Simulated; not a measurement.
### LuBi (Fm-3m): phonons and vibrational spectra

The structure is cubic, space group Fm-3m (No. 225). Conventional cell: a = 6.134 Å, b = 6.134 Å, c = 6.134 Å, α = 90.00°, β = 90.00°, γ = 90.00°. Nearest to Lu lie 6 Bi at 3.07 Å. Nearest to Bi lie 6 Lu at 3.07 Å. Farther neighbours are not listed.

| Property | Result |
| --- | --- |
| method | DFT PBEsol, scalar-relativistic, plane waves, PAW; PAW set soft_1 |
| program | unnamed code |
| settings of one run | cutoff 420 eV, 12×12×12 k-mesh, 4×4×4 q-mesh, Methfessel-Paxton occupations, smearing width 0.2 eV, PAW set soft 1 |
| cost | 4 runs, 10 min in all on 4 threads of Arm Neoverse V1, shared host (the runs of this entry) |
| notes | The program’s warnings: eigensolver not converged. With no gap, or one that is small against the smearing, the frequencies hang on the k mesh and the smearing, most of all near Kohn anomalies. Spin-orbit coupling is left out, which can matter for the heavy elements here. The PAW files were made for PBE and serve the other functionals too. A phonon run warned that its eigensolver left some bands unconverged in a pass. These are harmonic frequencies at zero temperature: anharmonic shifts, linewidths and thermal expansion are left out. |
| space group after relaxation (within 0.01 Å) | Fm-3m |
| volume per atom | 28.8 Å³ |
| electronic character | no gap on this mesh |
| highest optical mode at the zone centre (no LO-TO term) | 119 cm⁻¹ |
| lowest optical zone-centre mode | 119 cm⁻¹ |
| lowest mode on the q mesh (acoustic modes at Γ apart) | 29.4 cm⁻¹ |
| highest frequency on the path or at a solved wavevector | 129 cm⁻¹ |
| zero-point energy per atom | 16.4 meV |
| heat capacity at 300 K | 24.5 J/(mol atoms K) |
| vibrational entropy at 300 K | 48.7 J/(mol atoms K) |
| Debye temperature (second moment) | 173 K |
| imaginary modes on the 4×4×4 q mesh | none |

The structure is a minimum as far as tested: no mode is imaginary at the 8 irreducible wavevectors of the 4×4×4 mesh, and the softest away from the acoustic zeros lies at 29 cm⁻¹. The optical modes at Γ form one degenerate level at 119 cm⁻¹.

[Hosts, paths, dates, database ids (printed as entryN), source tags and the programs' standing remarks are cut or masked in the printed files.]
